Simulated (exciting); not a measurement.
# LiLuO2: the O K edge from the Bethe–Salpeter equation

Wanted: the near-edge spectrum and the bound core excitons at the O K edge of LiLuO2.

Calculated with exciting sodium; X-ray absorption, core-level Bethe-Salpeter equation, exchange and statically screened direct term, Tamm-Dancoff, all-electron LAPW+lo LDA.

## Step 1: The structure

It takes space group R-3m (No. 166, trigonal). Conventional cell: a = 3.274 Å, b = 3.274 Å, c = 15.098 Å, α = 90.00°, β = 90.00°, γ = 120.00°. Lu has 6 O at 2.22 Å nearest. O has 3 Lu at 2.22 Å and 3 Li at 2.32 Å nearest. Li has 6 O at 2.32 Å nearest. Farther neighbours and most contacts between anions are not listed.

Structure file:

```xyz
4
Lattice="1.6369 0.9451 5.0325 -1.6369 0.9451 5.0325 0.0000 -1.8901 5.0325" Properties=species:S:1:pos:R:3 pbc="T T T"
Lu    0.0000    0.0000    7.5488
O     0.0000    0.0000   11.4155
O     0.0000    0.0000    3.6821
Li    0.0000    0.0000    0.0000
```

Differences between curves are given as r.m.s. difference over r.m.s. height.

## Step 2: Ground state

The species files are the program's own, with muffin-tin radii set in the input.

File input.xml:

```
<input>
  <title>LiLuO2</title>
  <structure speciespath="." autormt="false" epslat="1.0e-5">
    <crystal>
      <basevect>3.0933263910 1.7859328245 9.5100967498</basevect>
      <basevect>-3.0933263910 1.7859328245 9.5100967498</basevect>
      <basevect>0.0000000000 -3.5718656490 9.5100967498</basevect>
    </crystal>
    <species speciesfile="Lu.xml" rmt="2.240">
      <atom coord="0.5000000000 0.5000000000 0.5000000000"/>
    </species>
    <species speciesfile="O.xml" rmt="1.831">
      <atom coord="0.7561130000 0.7561130000 0.7561130000"/>
      <atom coord="0.2438870000 0.2438870000 0.2438870000"/>
    </species>
    <species speciesfile="Li.xml" rmt="2.300">
      <atom coord="0.0000000000 0.0000000000 0.0000000000"/>
    </species>
  </structure>
  <groundstate do="fromscratch" xctype="LDA_PW" ngridk="4 4 4" rgkmax="7" gmaxvr="14" nempty="8" swidth="0.001" maxscl="100" epsengy="1e-5"/>
</input>
```

On the command line:

```console
$ OMP_NUM_THREADS=1 mpirun -n 4 exciting
```

Numbers of over 12 decimals in the logs are rounded to 6 here.

The log of the run:

```text
EXCITING SODIUM started
********************************************************************************
* Ground-state run starting from atomic densities                              *
********************************************************************************
+ Starting initialization                                                      +
[... lattice and species ...]
 Spin treatment                             :    spin-unpolarised
 Number of Bravais lattice symmetries       :      12
[...]
+ Self-consistent loop stopped                                                 +
 STATE.OUT is written
********************************************************************************
* Groundstate module stopped                                                   *
********************************************************************************
 Total time spent (seconds)                 :        28.12
- CAUTION! Warnings have been written in file WARNING.OUT !                    -
| EXCITING SODIUM stopped                                                      =
[key lines of the parts left out:]
Total energy                               :    -14729.63967407
Fermi energy                               :         0.22840081
```

Run time: 30 s. Hardware: 4 MPI ranks of Arm Neoverse V1, shared host.

The warnings file holds hints only, no warning.

The mesh shows a gap of 4.15 eV. Core levels (Dirac, from the valence top):

```csv
atom,level,energy (eV)
Lu,3s1/2,-2424.9
Lu,3p1/2,-2209.5
Lu,3p3/2,-1971.5
Lu,3d3/2,-1604.9
Lu,3d5/2,-1552.9
Lu,4s1/2,-475.7
Lu,4p1/2,-388.1
Lu,4p3/2,-333.7
Lu,4d3/2,-189.4
Lu,4d5/2,-179.4
O,1s1/2,-499.9
```

## Step 3: A richer basis for the empty states

Each species file gets more local orbitals, built from u and its energy derivative at 0.15 Ha and u at 0.9 Ha.

input.xml is that of step 2.

File SPECIES.xml, added lines:

```
<lo l="L">  <!-- L = 0, 1, 2, and 3 from Cs on -->
  <wf matchingOrder="0" trialEnergy="0.1500" searchE="false"/>
  <wf matchingOrder="1" trialEnergy="0.1500" searchE="false"/>
  <wf matchingOrder="0" trialEnergy="0.9000" searchE="false"/>
</lo>
```

On the command line:

```console
$ OMP_NUM_THREADS=1 mpirun -n 4 exciting
```

The log of the run:

```text
EXCITING SODIUM started
********************************************************************************
* Ground-state run starting from atomic densities                              *
********************************************************************************
+ Starting initialization                                                      +
[... lattice and species ...]
 Spin treatment                             :    spin-unpolarised
 Number of Bravais lattice symmetries       :      12
[...]
+ Self-consistent loop stopped                                                 +
 STATE.OUT is written
********************************************************************************
* Groundstate module stopped                                                   *
********************************************************************************
 Total time spent (seconds)                 :        33.20
- CAUTION! Warnings have been written in file WARNING.OUT !                    -
| EXCITING SODIUM stopped                                                      =
[key lines of the parts left out:]
Total energy                               :    -14729.64149897
Fermi energy                               :         0.22888598
```

Run time: 34 s. Hardware: 4 MPI ranks.

Against the first ground state the total energy moves by -12 meV an atom and the gap by -0.01 eV.

## Step 4: Screening, kernels and BSE for O atom 2

The absorber has 3 Lu at 2.22 Å and 3 Li at 2.32 Å (distorted octahedral, site symmetry 3m).

Edit input.xml of step 3 so:

```diff
@@ -19,3 +19,20 @@
   </structure>
-  <groundstate do="fromscratch" xctype="LDA_PW" ngridk="4 4 4" rgkmax="7" gmaxvr="14" nempty="8" swidth="0.001" maxscl="100" epsengy="1e-5"/>
+  <groundstate do="skip" xctype="LDA_PW" ngridk="4 4 4" rgkmax="7" gmaxvr="14" nempty="8" swidth="0.001" maxscl="100" epsengy="1e-5"/>
+  <xs xstype="BSE" ngridk="4 4 4" ngridq="4 4 4" vkloff="0.097 0.273 0.493" rgkmax="7" nempty="28" gqmax="3" lmaxapwwf="5" lmaxemat="2" broad="0.01654" tevout="true">
+    <energywindow intv="18.082 19.699" points="439"/>
+    <screening screentype="full" nempty="46"/>
+    <BSE xas="true" xasspecies="2" xasatom="1" xasedge="K" bsetype="singlet" nstlxas="1 24"/>
+    <qpointset>
+      <qpoint>0 0 0</qpoint>
+    </qpointset>
+    <plan>
+      <doonly task="xsgeneigvec"/>
+      <doonly task="writepmatxs"/>
+      <doonly task="scrgeneigvec"/>
+      <doonly task="scrwritepmat"/>
+      <doonly task="screen"/>
+      <doonly task="scrcoulint"/>
+      <doonly task="exccoulint"/>
+    </plan>
+  </xs>
 </input>
```

File input.xml for the last start (plan only):

```
  <plan>
    <doonly task="bse"/>
  </plan>
```

On the command line:

```console
$ OMP_NUM_THREADS=1 mpirun -n 4 exciting
$ OMP_NUM_THREADS=4 exciting
```

The log of the run:

```text
| EXCITING SODIUM started for task xsgeneigvec ( 301)                          =
One-shot GS runs for BSE calculations
One-shot GS runs for k+qmt/2 grids
Info(xsgeneigvec): Generating eigenvectors for Q-point      1
Info(xsgeneigvec): Generation of eigenvectors finished
| EXCITING SODIUM started for task writepmatxs ( 320)                          =
Info(writepmatxs): Momentum matrix elements finished
| EXCITING SODIUM started for task scrgeneigvec ( 401)                         =
One-shot GS runs for BSE calculations
One-shot GS runs for k+qmt/2 grids
[...]
Info(setup_bse_block): Setting up RR part of hamiltonian
Info(setup_bse_block): Singlet spin state
Info(bse): Diagonalizing RR Hamiltonian (TDA)
Info(bse): Invoking Lapack routine ZHEEVR
      3072 eigen solutions found in the interval:
         i1=       1 i2=    3072
Info(bse): Writing excition energies and oscillator strengths to text file.
Info(makespectrum_dist): Making spectrum using formula for coupling with time reversed AR basis.
Info(makespectrum_dist): Using formalism for vanishing momentum transfer.
Info(writederived): Writing quantities derived from the macroscopic dielectric function.
Info(bselauncher): Spectrum finished for iqmt=  1
Info(bselauncher): All done for BSE type singlet
```

Run time: 13 min. Hardware: 4 MPI ranks.

Wall time by task: xsgeneigvec 9.7 s, writepmatxs 6.7 s, scrgeneigvec 5.3 s, scrwritepmat 3.8 s, screen 4 min, scrcoulint 5.4 min, exccoulint 3.2 min, bse 15 s.

The O K spectrum of O atom 2 (energy from the Kohn–Sham onset, core level to the lowest empty state found on the meshes used, 504.02 eV; the ground-state mesh sets it, and the shifted mesh has its lowest transition 0.15 eV above it; Im ε scaled to the maximum of the singlet run; cut below the end of the band set):

```csv
E (eV),isotropic,ε ⊥ c,ε ∥ c
-5.5,0.02,0.02,0.02
-5.0,0.03,0.03,0.03
-4.5,0.03,0.03,0.04
-4.0,0.04,0.04,0.05
-3.5,0.05,0.05,0.06
-3.0,0.07,0.07,0.09
-2.5,0.11,0.09,0.14
-2.0,0.20,0.15,0.28
-1.5,0.44,0.31,0.70
-1.0,0.89,0.72,1.25
-0.5,0.94,1.03,0.74
0.0,0.97,1.13,0.64
0.5,0.88,0.95,0.72
1.0,0.79,0.80,0.77
1.5,0.63,0.63,0.63
2.0,0.49,0.49,0.50
2.5,0.43,0.41,0.45
3.0,0.40,0.40,0.42
3.5,0.46,0.49,0.41
4.0,0.60,0.67,0.46
4.5,0.81,0.95,0.54
5.0,0.76,0.80,0.67
5.5,0.64,0.61,0.68
6.0,0.57,0.56,0.59
6.5,0.48,0.48,0.48
7.0,0.43,0.41,0.46
7.5,0.41,0.37,0.50
8.0,0.35,0.33,0.39
8.5,0.27,0.27,0.27
9.0,0.19,0.18,0.20
9.5,0.15,0.13,0.18
10.0,0.14,0.11,0.20
10.5,0.13,0.10,0.19
11.0,0.11,0.10,0.15
11.5,0.10,0.09,0.12
12.0,0.09,0.09,0.09
12.5,0.10,0.10,0.09
13.0,0.12,0.13,0.09
13.5,0.13,0.15,0.09
14.0,0.12,0.14,0.08
14.5,0.11,0.12,0.09
15.0,0.11,0.12,0.10
15.5,0.12,0.12,0.13
16.0,0.12,0.11,0.13
16.5,0.11,0.12,0.10
17.0,0.14,0.16,0.09
17.5,0.14,0.17,0.09
18.0,0.16,0.18,0.10
18.5,0.16,0.18,0.12
19.0,0.17,0.18,0.15
19.5,0.19,0.20,0.19
20.0,0.22,0.22,0.23
20.5,0.24,0.24,0.24
21.0,0.23,0.24,0.23
21.5,0.21,0.21,0.20
22.0,0.18,0.18,0.18
22.5,0.18,0.18,0.20
23.0,0.20,0.19,0.22
```

Maxima (height): -0.9 eV (0.93), -0.2 eV (1.00), 4.6 eV (0.85) and 20.7 eV (0.24).

The Hamiltonian has 3072 rows. The lowest groups of eigenvalues and the brightest ones, on the scale above (the program counts from the shifted mesh's onset, 0.15 eV higher). Core spinors bring spin-forbidden partners, so dark means forbidden by spin or by symmetry, and the shifted mesh splits states that symmetry would keep together:

```csv
energy (eV),states within 10 meV,relative strength
-1.119,1,dark
-1.088,1,1.00
-0.909,1,dark
-0.898,1,0.41
-0.829,1,dark
-0.817,1,0.42
-0.345,2,0.25
-0.300,2,0.34
-0.125,1,0.45
4.642,2,0.29
```

## Step 5: Independent particles

Edit input.xml of step 4 so:

```diff
@@ -23,3 +23,3 @@
     <screening screentype="full" nempty="46"/>
-    <BSE xas="true" xasspecies="2" xasatom="1" xasedge="K" bsetype="singlet" nstlxas="1 24"/>
+    <BSE xas="true" xasspecies="2" xasatom="1" xasedge="K" bsetype="IP" nstlxas="1 24"/>
     <qpointset>
@@ -28,9 +28,3 @@
     <plan>
-      <doonly task="xsgeneigvec"/>
-      <doonly task="writepmatxs"/>
-      <doonly task="scrgeneigvec"/>
-      <doonly task="scrwritepmat"/>
-      <doonly task="screen"/>
-      <doonly task="scrcoulint"/>
-      <doonly task="exccoulint"/>
+      <doonly task="bse"/>
     </plan>
```

On the command line:

```console
$ OMP_NUM_THREADS=4 exciting
```

The log of the run:

```text
| EXCITING SODIUM started for task bse ( 445)                                  =
Info(bselauncher): Init time:    1.353785
Info(bselauncher): Setting up and diagonalizing BSE Hamiltonian.
Info(bselauncher): Using momentum transfer vectors from list :   1 to  1
Info(bselauncher): Distributing qmt-points over   1 processes.
Info(bselauncher): BSE type: IP
Info(bselauncher): Momentum transfer list index: iqmt=  1
Info(bselauncher): Momentum transfer: vqmtl=   0.000   0.000   0.000
Info(bse): Inspecting occupations...
Info(setranges_modxs): Number of non-reduced k-points:       64
[...]
highest unoccupied state:  44
  Opening gap with a scissor of:      0.000/H      0.000/eV
Info(select_transitions): Number of participating transitions:    3072
Info(bse): Selecting transitions...
Info(bse):bsegap (eV):   504.174862
Info(bse): IP requested, nothing much to do
Info(bse): Writing excition energies and oscillator strengths to text file.
Info(makespectrum_dist): Making spectrum using formula for coupling with time reversed AR basis.
Info(makespectrum_dist): Using formalism for vanishing momentum transfer.
Info(writederived): Writing quantities derived from the macroscopic dielectric function.
Info(bselauncher): Spectrum finished for iqmt=  1
Info(bselauncher): All done for BSE type IP
```

Run time: 3 s. Hardware: 4 threads.

Maxima (height): 2.9 eV (0.66), 7.4 eV (0.79), 8.7 eV (0.80), 14.8 eV (0.18) and 22.0 eV (0.31). Against the singlet run the r.m.s. difference is 75 %. Moving the earlier curve by +2.8 eV leaves 34 %. The highest maximum lies at 8.7 eV (0.80), against -0.2 eV (1.00).

## Step 6: Exchange alone

Edit input.xml of step 5 so:

```diff
@@ -23,3 +23,3 @@
     <screening screentype="full" nempty="46"/>
-    <BSE xas="true" xasspecies="2" xasatom="1" xasedge="K" bsetype="IP" nstlxas="1 24"/>
+    <BSE xas="true" xasspecies="2" xasatom="1" xasedge="K" bsetype="RPA" nstlxas="1 24"/>
     <qpointset>
```

On the command line:

```console
$ OMP_NUM_THREADS=4 exciting
```

The log of the run:

```text
| EXCITING SODIUM started for task bse ( 445)                                  =
Info(bselauncher): Init time:    1.352432
Info(bselauncher): Setting up and diagonalizing BSE Hamiltonian.
Info(bselauncher): Using momentum transfer vectors from list :   1 to  1
Info(bselauncher): Distributing qmt-points over   1 processes.
Info(bselauncher): BSE type: RPA
Info(bselauncher): Momentum transfer list index: iqmt=  1
Info(bselauncher): Momentum transfer: vqmtl=   0.000   0.000   0.000
Info(bse): Inspecting occupations...
Info(setranges_modxs): Number of non-reduced k-points:       64
[...]
Info(setup_bse_block): Setting up RR part of hamiltonian
Info(setup_bse_block): Using RPA approximation
Info(bse): Diagonalizing RR Hamiltonian (TDA)
Info(bse): Invoking Lapack routine ZHEEVR
      3072 eigen solutions found in the interval:
         i1=       1 i2=    3072
Info(bse): Writing excition energies and oscillator strengths to text file.
Info(makespectrum_dist): Making spectrum using formula for coupling with time reversed AR basis.
Info(makespectrum_dist): Using formalism for vanishing momentum transfer.
Info(writederived): Writing quantities derived from the macroscopic dielectric function.
Info(bselauncher): Spectrum finished for iqmt=  1
Info(bselauncher): All done for BSE type RPA
```

Elapsed: 16 s, on 4 threads.

Maxima (height): 2.9 eV (0.64), 7.4 eV (0.78), 8.7 eV (0.81), 14.8 eV (0.18) and 22.0 eV (0.31). The spectrum differs from the independent-particle run by 3 % r.m.s.

## Step 7: Another input

In this try the input is made faulty on purpose, to show what that does.

Edit input.xml of step 6 so:

```diff
@@ -22,4 +22,4 @@
     <energywindow intv="18.082 19.699" points="439"/>
-    <screening screentype="full" nempty="46"/>
-    <BSE xas="true" xasspecies="2" xasatom="1" xasedge="K" bsetype="RPA" nstlxas="1 24"/>
+    <screening screentype="full" nempty="8"/>
+    <BSE xas="true" xasspecies="2" xasatom="1" xasedge="K" bsetype="singlet" nstlxas="1 24"/>
     <qpointset>
@@ -28,3 +28,6 @@
     <plan>
-      <doonly task="bse"/>
+      <doonly task="scrgeneigvec"/>
+      <doonly task="scrwritepmat"/>
+      <doonly task="screen"/>
+      <doonly task="scrcoulint"/>
     </plan>
```

File input.xml for the last start (plan only):

```
  <plan>
    <doonly task="bse"/>
  </plan>
```

On the command line:

```console
$ OMP_NUM_THREADS=1 mpirun -n 4 exciting
$ OMP_NUM_THREADS=4 exciting
```

The log of the run:

```text
| EXCITING SODIUM started for task scrgeneigvec ( 401)                         =
One-shot GS runs for BSE calculations
One-shot GS runs for k+qmt/2 grids
Info(xsgeneigvec): Generating eigenvectors for Q-point      1
Using screening GS parameters.
Info(xsgeneigvec): Generation of eigenvectors finished
| EXCITING SODIUM started for task scrwritepmat ( 420)                         =
Info(writepmatxs): Momentum matrix elements finished
Info(scrwritepmat): Momentum matrix elements for screening finished
| EXCITING SODIUM started for task screen ( 430)                               =
[...]
Info(setup_bse_block): Setting up RR part of hamiltonian
Info(setup_bse_block): Singlet spin state
Info(bse): Diagonalizing RR Hamiltonian (TDA)
Info(bse): Invoking Lapack routine ZHEEVR
      3072 eigen solutions found in the interval:
         i1=       1 i2=    3072
Info(bse): Writing excition energies and oscillator strengths to text file.
Info(makespectrum_dist): Making spectrum using formula for coupling with time reversed AR basis.
Info(makespectrum_dist): Using formalism for vanishing momentum transfer.
Info(writederived): Writing quantities derived from the macroscopic dielectric function.
Info(bselauncher): Spectrum finished for iqmt=  1
Info(bselauncher): All done for BSE type singlet
```

Wall time 7 min (4 MPI ranks).

Wall time by task: scrgeneigvec 9.5 s, scrwritepmat 3.4 s, screen 69 s, scrcoulint 5.4 min, bse 16 s.

The input has a fault: far too few empty states in the screening. The spectrum differs from the singlet run by 15 % r.m.s. The highest maximum lies at -1.0 eV (1.13), against -0.2 eV (1.00). The first bright state moves from -1.09 to -1.25 eV. Too few states underscreen, so the attraction is too strong.

```csv
E (eV),first run,this run
-5.0,0.03,0.03
-4.0,0.04,0.05
-3.0,0.07,0.09
-2.0,0.20,0.28
-1.0,0.89,1.13
0.0,0.97,0.97
1.0,0.79,0.73
2.0,0.49,0.46
3.0,0.40,0.41
4.0,0.60,0.65
5.0,0.76,0.66
6.0,0.57,0.50
7.0,0.43,0.39
8.0,0.35,0.30
9.0,0.19,0.16
10.0,0.14,0.13
11.0,0.11,0.10
12.0,0.09,0.09
13.0,0.12,0.11
14.0,0.12,0.12
15.0,0.11,0.11
16.0,0.12,0.11
17.0,0.14,0.13
18.0,0.16,0.15
19.0,0.17,0.17
20.0,0.22,0.22
21.0,0.23,0.22
22.0,0.18,0.17
23.0,0.20,0.20
```

(Continued in part 2 of 2.)

[Banner, clock and machine lines of the logs are left out without a mark of their own.]

[Logs are printed without paths, hosts, clocks, repeated set-up lines and the standing remarks that a program may print on its own settings, such as how far it seeks lower states.]

[Hosts, paths, dates, database ids (printed as entryN), source tags and the programs' standing remarks are cut or masked in the printed files.]
